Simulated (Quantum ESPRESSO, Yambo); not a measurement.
Planning a run of Yambo 5.3.0 on TlBr (Pm-3m). The input:

```
HF_and_locXC
gw0
dyson
ppa
em1d
rim_cut
RandQpts= 1000000
RandGvec= 1 RL
EXXRLvcs= 76 Ry
VXCRLvcs= 304 Ry
Chimod= "HARTREE"
% BndsRnXp
 1 | 162 |
%
NGsBlkXp= 14.5 Ry
% LongDrXp
 1 | 1 | 1 |
%
% GbndRnge
 1 | 162 |
%
DysSolver= "n"
ExtendOut
PPAPntXp= 27.21138 eV
% QPkrange
 1 | 10 | 17 | 25 |
%
```

```sh
OMP_NUM_THREADS=1 mpirun -n 8 yambo -F gw1.in -J gw1 -C gw1 > gw1.log
```

The stored states that it reads are on a 4×4×4 mesh. Symmetry: Pm-3m, No. 221, cubic system. The conventional cell has a = 3.980 Å, b = 3.980 Å, c = 3.980 Å, α = 90.00°, β = 90.00°, γ = 90.00°. Tl has 8 Br at 3.45 Å nearest. Nearest to Br lie 8 Tl at 3.45 Å. Farther neighbours and most contacts between anions are not listed.

Estimate wall time and host memory on 8 MPI ranks of Arm Neoverse V1, shared host.

It took 16 min; on shared hardware allow 8 min to 32 min. Peak host memory was 3.7 GiB.

The screening grows as filled bands × empty bands × pairs of k points, times the square of the screening basis for the matrix.

[Paths, hosts, dates, memory and timing lines, banners, echoed tables and standing remarks are left out of the program output.]

[Logs are printed without paths, hosts, clocks, repeated set-up lines and the standing remarks that a program may print on its own settings, such as how far it seeks lower states.]

[Runs of the session that timed out or met a known fault of the program may be left out.]

[Hosts, paths, dates, database ids (printed as entryN), source tags and the programs' standing remarks are cut or masked in the printed files.]

[This study's Quantum ESPRESSO runs used version 7.5.]
